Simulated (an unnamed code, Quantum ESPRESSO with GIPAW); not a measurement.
**23Na and 33S NMR of Na2S, calculated**

Aim: the magnetic shielding of every site in Na2S.

Calculated with Quantum ESPRESSO with GIPAW 8.0dev (patched build); DFT, PBEsol, plane-wave PAW (pslibrary 1.0.0 recipes), scalar-relativistic, GIPAW; a patched development version of the program.

### Step 1. Set-up

It takes space group Fm-3m (No. 225, cubic). Conventional cell: a = 6.547 Å, b = 6.547 Å, c = 6.547 Å, α = 90.00°, β = 90.00°, γ = 90.00°. Nearest to S lie 8 Na at 2.83 Å. Nearest to Na lie 4 S at 2.83 Å. Farther neighbours and most contacts between anions are not listed.

The cell is an entry of the Crystallography Open Database; it need not be the form that is stable at ambient conditions.

A relaxation of the atoms beforehand (unnamed code) moved none by more than 0.003 Å.

### Step 2. Self-consistent run

First the ground state. The response equations take the occupied wavefunctions as exact, so conv_thr is set much tighter than for an energy. No empty states are asked for: the response is solved without them. The mesh has a spacing of 0.28 Å⁻¹ at most. The PAW files were made with ld1.x from the pslibrary 1.0.0 recipes, with GIPAW reconstruction switched on.

scf.in reads:

```
&control
  calculation = 'scf'
  prefix = 'x'
  outdir = './tmp/'
  pseudo_dir = './'
/
&system
  ibrav = 0
  nat = 3
  ntyp = 2
  ecutwfc = 75
  ecutrho = 450
  nbnd = 12
/
&electrons
  conv_thr = 1.0d-10
  mixing_beta = 0.7
  electron_maxstep = 100
/
ATOMIC_SPECIES
  S 32.060 S.pbesol-n-kjpaw_psl.1.0.0-gipaw.UPF
  Na 22.990 Na.pbesol-spn-kjpaw_psl.1.0.0-gipaw.UPF
CELL_PARAMETERS angstrom
  0.00000000 3.27350000 3.27350000
  3.27350000 0.00000000 3.27350000
  3.27350000 3.27350000 0.00000000
ATOMIC_POSITIONS crystal
  S 0.00000000 0.00000000 0.00000000
  Na 0.75000000 0.75000000 0.75000000
  Na 0.25000000 0.25000000 0.25000000
K_POINTS automatic
  6 6 6 0 0 0
```

On the command line:

```console
$ mpirun -np 2 pw.x -nk 2 -in scf.in > scf.out
```

Output:

```text
using ibrav=0 with symmetry is DISCOURAGED, use correct ibrav instead

     bravais-lattice index     =            0
     lattice parameter (alat)  =       8.7484  a.u.
     unit-cell volume          =     473.4386 (a.u.)^3
     number of atoms/cell      =            3
     number of atomic types    =            2
     number of electrons       =        24.00
     number of Kohn-Sham states=           12
     kinetic-energy cutoff     =      75.0000  Ry
     charge density cutoff     =     450.0000  Ry
     scf convergence threshold =      1.0E-10
     mixing beta               =       0.7000
     number of iterations used =            8  plain     mixing
     Exchange-correlation= SLA-PW-PSX-PSC
                           (   1   4  10   8   0   0   0)
[...]
S                 6.00    32.06000     S ( 1.00)
     Na                9.00    22.99000     Na( 1.00)

     48 Sym. Ops., with inversion, found
[...]
number of k points=    16
[...]
Dense  grid:    76393 G-vectors     FFT dimensions: (  60,  60,  60)

     Smooth grid:    41559 G-vectors     FFT dimensions: (  50,  50,  50)

     Initial potential from superposition of free atoms

     starting charge      23.9871, renormalised to      24.0000
     Starting wfcs are   14 randomized atomic wfcs

     Self-consistent Calculation

     iteration #  1     ecut=    75.00 Ry     beta= 0.70
     Davidson diagonalization with overlap
     ethr =  1.00E-02,  avg # of iterations =  1.0

     total energy              =    -281.98085496 Ry
     estimated scf accuracy    <       0.27232415 Ry

     iteration #  2     ecut=    75.00 Ry     beta= 0.70
     Davidson diagonalization with overlap
     ethr =  1.13E-03,  avg # of iterations =  4.1

     total energy              =    -282.11437711 Ry
     estimated scf accuracy    <       0.20757530 Ry

     iteration #  3     ecut=    75.00 Ry     beta= 0.70
     Davidson diagonalization with overlap
     ethr =  8.65E-04,  avg # of iterations =  2.8

     total energy              =    -282.13211232 Ry
     estimated scf accuracy    <       0.01535724 Ry

[...]
total energy              =    -282.14706580 Ry
[...]
iteration # 29     ecut=    75.00 Ry     beta= 0.70
     Davidson diagonalization with overlap
     ethr =  2.13E-12,  avg # of iterations =  6.0

     total energy              =    -282.14706580 Ry
     estimated scf accuracy    <          1.6E-10 Ry

     iteration # 30     ecut=    75.00 Ry     beta= 0.70
     Davidson diagonalization with overlap
     ethr =  6.68E-13,  avg # of iterations =  3.5

     End of self-consistent calculation
     [one-electron energies left out]

!    total energy              =    -282.14706580 Ry
     total all-electron energy =     -1445.551957 Ry
     estimated scf accuracy    <          3.0E-12 Ry

     The total energy is the sum of the following terms:
     one-electron contribution =    -162.33701060 Ry
     hartree contribution      =      89.16126452 Ry
     xc contribution           =     -33.95281480 Ry
     ewald contribution        =    -101.64515301 Ry
     one-center paw contrib.   =     -73.37335192 Ry

     convergence has been achieved in  30 iterations
[...]
JOB DONE.
```

It took 45 s on 2 MPI ranks of Arm Neoverse V2, shared host; peak memory 0.43 GiB; 90 s of CPU time.

It converged in 30 cycles to an estimated accuracy of 3e-12 Ry, on 16 irreducible k-points.

### Step 3. GIPAW: job nmr

A uniform field breaks periodicity, so gipaw.x applies it as a wave of small q and takes the limit. It solves for the first-order states, builds the induced current and gets the field at each nucleus by Biot–Savart; the PAW spheres add what the smooth waves miss near the nuclei. pawproj makes the reconstruction use the PAW data sets' own projectors.

nmr.in reads:

```
&inputgipaw
  job = 'nmr'
  prefix = 'x'
  tmp_dir = './tmp/'
  restart_mode = 'from_scratch'
  verbosity = 'low'
  q_gipaw = 0.01
  spline_ps = .true.
  conv_threshold = 1.0d-14
  use_nmr_macroscopic_shape = .true.
  pawproj(1) = .true.
  pawproj(2) = .true.
/
```

On the command line:

```console
$ mpirun -np 2 gipaw.x -nk 2 -in nmr.in > nmr.out
```

Output:

```text
[banner, memory and clock lines left out]
[a note of our patched build left out]

     Parallelizing q-star over 1 images

     IMPORTANT: XC functional enforced from input :
     Exchange-correlation= PBESOL
                           (   1   4  10   8   0   0   0)
     Any further DFT definition will be discarded
     Please, verify this is what you really want
[...]
alpha_pv=    100.0102 eV

     spline_ps is .false., expect some extrapolation errors

     q-space interpolation up to    90.00 Rydberg

     GIPAW job: nmr
     NMR macroscopic correction: yes
             0.6667          0.0000          0.0000
             0.0000          0.6667          0.0000
             0.0000          0.0000          0.6667
[...]
Computing the magnetic susceptibility     isolve=0    ethr=  0.1000E-13
     Starting from scratch
     k-point #    1 of     8      pool #  1    cpu time:       1.5
[...]
End of magnetic susceptibility calculation

     f-sum rule (1st term):
           -19.1751          0.0000          0.0000
             0.0000        -19.1751          0.0000
             0.0000          0.0000        -19.1751

     f-sum rule (2nd term):
            -0.8913          0.0000          0.0000
             0.0000         -0.8913          0.0000
             0.0000          0.0000         -0.8913

     f-sum rule (should be   -20.0581):
           -20.0664          0.0000          0.0000
             0.0000        -20.0664          0.0000
             0.0000          0.0000        -20.0664

[... susceptibilities left out ...]
     Contributions to the NMR chemical shifts: -------------------------------

     Macroscopic shape contribution in ppm:                    8.92
             8.9215          0.0000          0.0000
             0.0000          8.9215          0.0000
             0.0000          0.0000          8.9215

     Core contribution in ppm:

     Atom  1  S   pos: (  0.000000  0.000000  0.000000)  core sigma:         978.84
     Atom  2  Na  pos: (  1.060660  1.060660  1.060660)  core sigma:         376.66
     Atom  3  Na  pos: (  0.353553  0.353553  0.353553)  core sigma:         376.66

     Bare contribution in ppm:

     Atom  1  S   pos: (  0.000000  0.000000  0.000000)  bare sigma:          54.47
[...]
Atom  2  Na  pos: (  1.060660  1.060660  1.060660)  bare sigma:         122.12
[...]
Atom  3  Na  pos: (  0.353553  0.353553  0.353553)  bare sigma:         122.12
[...]
Diamagnetic contribution in ppm:

     Atom  1  S   pos: (  0.000000  0.000000  0.000000)  dia sigma:          -5.28
[...]
Atom  2  Na  pos: (  1.060660  1.060660  1.060660)  dia sigma:         107.92
[...]
Atom  3  Na  pos: (  0.353553  0.353553  0.353553)  dia sigma:         107.92
[...]
Paramagnetic contribution in ppm:

     Atom  1  S   pos: (  0.000000  0.000000  0.000000)  para sigma:        -400.68
[...]
Atom  2  Na  pos: (  1.060660  1.060660  1.060660)  para sigma:         542.09
[...]
Atom  3  Na  pos: (  0.353553  0.353553  0.353553)  para sigma:         542.09
[...]
Paramagnetic US occ-occ contribution in ppm:

     Atom  1  S   pos: (  0.000000  0.000000  0.000000)  para_oo sigma:          -2.13
[...]
Atom  2  Na  pos: (  1.060660  1.060660  1.060660)  para_oo sigma:          -2.08
[...]
Atom  3  Na  pos: (  0.353553  0.353553  0.353553)  para_oo sigma:          -2.08
[...]
Paramagnetic US L_R Q_R contribution in ppm:

     Atom  1  S   pos: (  0.000000  0.000000  0.000000)  para_lq sigma:         118.91
[...]
Atom  2  Na  pos: (  1.060660  1.060660  1.060660)  para_lq sigma:        -659.54
[...]
Atom  3  Na  pos: (  0.353553  0.353553  0.353553)  para_lq sigma:        -659.54
[...]
Total NMR chemical shifts in ppm: ---------------------------------------
     (adopting the Simpson convention for anisotropy and asymmetry)-----------

     Atom  1  S   pos: (  0.000000  0.000000  0.000000)  Total sigma:         753.06
           753.0634          0.0000          0.0000
             0.0000        753.0634          0.0000
             0.0000          0.0000        753.0634

     S       1    anisotropy:      0.00    eta:    0.0000
[...]
Atom  2  Na  pos: (  1.060660  1.060660  1.060660)  Total sigma:         496.10
           496.1001         -0.0000          0.0000
            -0.0000        496.1001         -0.0000
             0.0000          0.0000        496.1001

     Na      2    anisotropy:     -0.00    eta:    0.0000
[...]
Atom  3  Na  pos: (  0.353553  0.353553  0.353553)  Total sigma:         496.10
[... its tensor is left out ...]
```

It took 4.7 min on 2 MPI ranks; peak memory 0.34 GiB; 9.4 min of CPU time.

The f-sum rule is met to 0.0083 of 20.1 (0.04 %). Converged shieldings require that this miss be small, but a small miss does not prove them.

From the symmetric part of each tensor, with principal values σ11 ≤ σ22 ≤ σ33: σ_iso is their mean, the span is σ33 − σ11 and the skew 3(σ_iso − σ22)/span. (gipaw.x prints an anisotropy in another convention.)

| site | atom no. | atoms in cell | σ_iso (ppm) | span (ppm) | skew |
| --- | --- | --- | --- | --- | --- |
| S | 1 | 1 | 744.1 | 0.0 | - |
| Na | 2 | 2 | 487.2 | 0.0 | - |

The printed totals hold a macroscopic shape term of 8.9 ppm, which is taken off the shieldings here and below (some reference lines add a sphere's term back, as they say). It is the term of a spherical sample, from the valence susceptibility, a rough estimate, since the susceptibility converges slowly and lacks part of the PAW terms. Differences within the crystal don't depend on it, but shieldings of different compounds can't be compared to better than a few ppm without it.

S and Na sit on cubic site symmetry, where the tensor must be isotropic.

The quadrupolar nuclei (23Na and 33S) sit on sites where the field gradient vanishes by symmetry, so they have no quadrupolar coupling.

### Step 4. NMR parameters by site

A shielding is counted from the bare nucleus and a shift from a reference compound, with the opposite sign. Here the reference is a mean over several measured solids, with the slope held at one.

Reference lines, from the same functional and files: 23Na: δ = (539.3 − σ), zero at aqueous Na+, fitted to 4 measured values, from Na2Si2O5, NaCl, NaF and NaI, with a scatter of 2.1 ppm r.m.s., on σ without the shape term. Kinds of site that fitted badly were split off after the misses were seen, so the scatter is that of the points kept.

Covalently bonded atoms count as neighbours within 1.18 times the sum of their radii. Otherwise a cation's neighbours lie within 1.2 times its shortest bond (1.3 for large cations, each anion's radius taken off where they differ), and an anion's are the cations that count it.

| site | atom no. | atoms in cell | surroundings | bonds (Å) | δ_iso (ppm) |
| --- | --- | --- | --- | --- | --- |
| S | 1 | 1 | bound to Na8 | 2.835 | - |
| Na | 2 | 2 | NaS4 | 2.835 | 52.1 |

Simulated spectrum, 23Na fast MAS, 7.05 T (79.4 MHz), lines broadened by 0.8 ppm; rigid lattice, with dipolar and J couplings and satellite transitions left out: a single narrow line at 52.1 ppm.

### Step 5. Other settings and structures

Each row names what was changed: another cutoff tests the basis; another functional shows how far the paramagnetic term hangs on the exchange-correlation form; another cell volume at fixed fractional coordinates shows the pull of bond length.

Changes of σ_iso (ppm) against the run above (PBEsol, cutoffs 75 and 450 Ry, mesh 6×6×6, 11 min). Times are CPU times of pw.x and gipaw.x together, on 2 MPI ranks of Arm Neoverse V2, shared host; on a shared host they are rough. A run is marked as doubtful where the f-sum miss passes 0.015 electrons, or that much for each three atoms in larger cells (with Tl, Pb, Hg, Bi or Sn a third of that, or a mesh spacing over 0.26 Å⁻¹), or where the susceptibility is unphysically large.

| run | CPU time | f-sum miss | S | Na |
| --- | --- | --- | --- | --- |
| cutoffs 95 and 570 Ry | 15 min | 0.0045 | +0.1 | +1.5 |
| LDA | 10 min | 0.0093 | -29.5 | -8.4 |
| volume × 1.040 | 11 min | 0.0084 | +5.4 | +6.5 |
| cutoffs 45 and 330 Ry (marked) | 4.1 min | 0.10 | -2.9 | -8.9 |

The largest move is -29.5 ppm, on S, from LDA.

### Step 6. A bad input

For contrast, the same job on a spoilt input.

Changes to scf.in since step 2:

```diff
@@ -31,2 +31,2 @@
 K_POINTS automatic
-  6 6 6 0 0 0
+  1 1 1 0 0 0
```

On the command line:

```console
$ mpirun -np 2 pw.x -in scf.in > scf.out
```

This SCF reached its threshold; then the response:

nmr.in is that of step 3.

On the command line:

```console
$ mpirun -np 2 gipaw.x -in nmr.in > nmr.out
```

Output:

```text
[banner, memory and clock lines left out]
[a note of our patched build left out]

     Parallelizing q-star over 1 images

     IMPORTANT: XC functional enforced from input :
     Exchange-correlation= PBESOL
                           (   1   4  10   8   0   0   0)
     Any further DFT definition will be discarded
     Please, verify this is what you really want
[...]
alpha_pv=    103.7168 eV

     spline_ps is .false., expect some extrapolation errors

     q-space interpolation up to    90.00 Rydberg

     GIPAW job: nmr
     NMR macroscopic correction: yes
             0.6667          0.0000          0.0000
             0.0000          0.6667          0.0000
             0.0000          0.0000          0.6667
[...]
Computing the magnetic susceptibility     isolve=0    ethr=  0.1000E-13
     Starting from scratch
     k-point #    1 of     1      pool #  1    cpu time:       1.0

     End of magnetic susceptibility calculation

     f-sum rule (1st term):
           -29.4398          0.0000         -0.0000
[...]
Atom  2  Na  pos: (  1.060660  1.060660  1.060660)  para_oo sigma:          23.98
[...]
Atom  3  Na  pos: (  0.353553  0.353553  0.353553)  para_oo sigma:          23.98
[...]
Paramagnetic US L_R Q_R contribution in ppm:

     Atom  1  S   pos: (  0.000000  0.000000  0.000000)  para_lq sigma:         112.59
[...]
Atom  2  Na  pos: (  1.060660  1.060660  1.060660)  para_lq sigma:        -660.36
[...]
Atom  3  Na  pos: (  0.353553  0.353553  0.353553)  para_lq sigma:        -660.36
[...]
Total NMR chemical shifts in ppm: ---------------------------------------
     (adopting the Simpson convention for anisotropy and asymmetry)-----------

     Atom  1  S   pos: (  0.000000  0.000000  0.000000)  Total sigma:      -25027.48
[...]
S       1    anisotropy:     -0.00    eta:    0.0000
[...]
Atom  2  Na  pos: (  1.060660  1.060660  1.060660)  Total sigma:         446.25
[...]
Na      2    anisotropy:     -0.00    eta:    0.0000
[...]
Atom  3  Na  pos: (  0.353553  0.353553  0.353553)  Total sigma:         446.25
[...]
```

Elapsed: 21 s, on 2 MPI ranks; peak memory 0.32 GiB.

The run ends without an error, but the fault (Gamma alone for a small cell) moves σ_iso of S by -26194.1 ppm (both without the shape term); the f-sum rule is missed by 10 electrons. Its numbers are not to be used. The induced current is an integral over the zone, which one k-point of a small cell samples far too coarsely.

### Step 7. Outcome

| Property | Result |
| --- | --- |
| 23Na shift | 52.1 ppm |
| 33S shielding without shape term | 744.1 ppm |

23Na has one site (NaS4), with isotropic shift 52.1 ppm. Going to cutoffs 95 and 570 Ry changes no isotropic shielding by more than 1.5 ppm, a first measure of the error left in that respect. A finer mesh was not carried through on these files. The largest change with the functional is 29.5 ppm in absolute shielding; part of that drops out once each functional has its own reference line. The reference line is applied to Na outside the kinds of site or the range that it was fitted on, so that the measured shift can be met; the miss may be far above the line's scatter. This build of gipaw.x prints that it is not audited and that its numbers are no references by themselves. It also reports spline_ps as false although the input sets it; why was not traced.

[Banner, clock, file and message-heading lines were taken out of the pw.x and gipaw.x logs.]

[Logs are printed without paths, hosts, clocks, repeated set-up lines and the standing remarks that a program may print on its own settings, such as how far it seeks lower states.]

[Hosts, paths, dates, database ids (printed as entryN), source tags and the programs' standing remarks are cut or masked in the printed files.]

[Where no reference line passes its bar on scatter, no shift is given, so a measured shift of this compound may stand uncompared.]
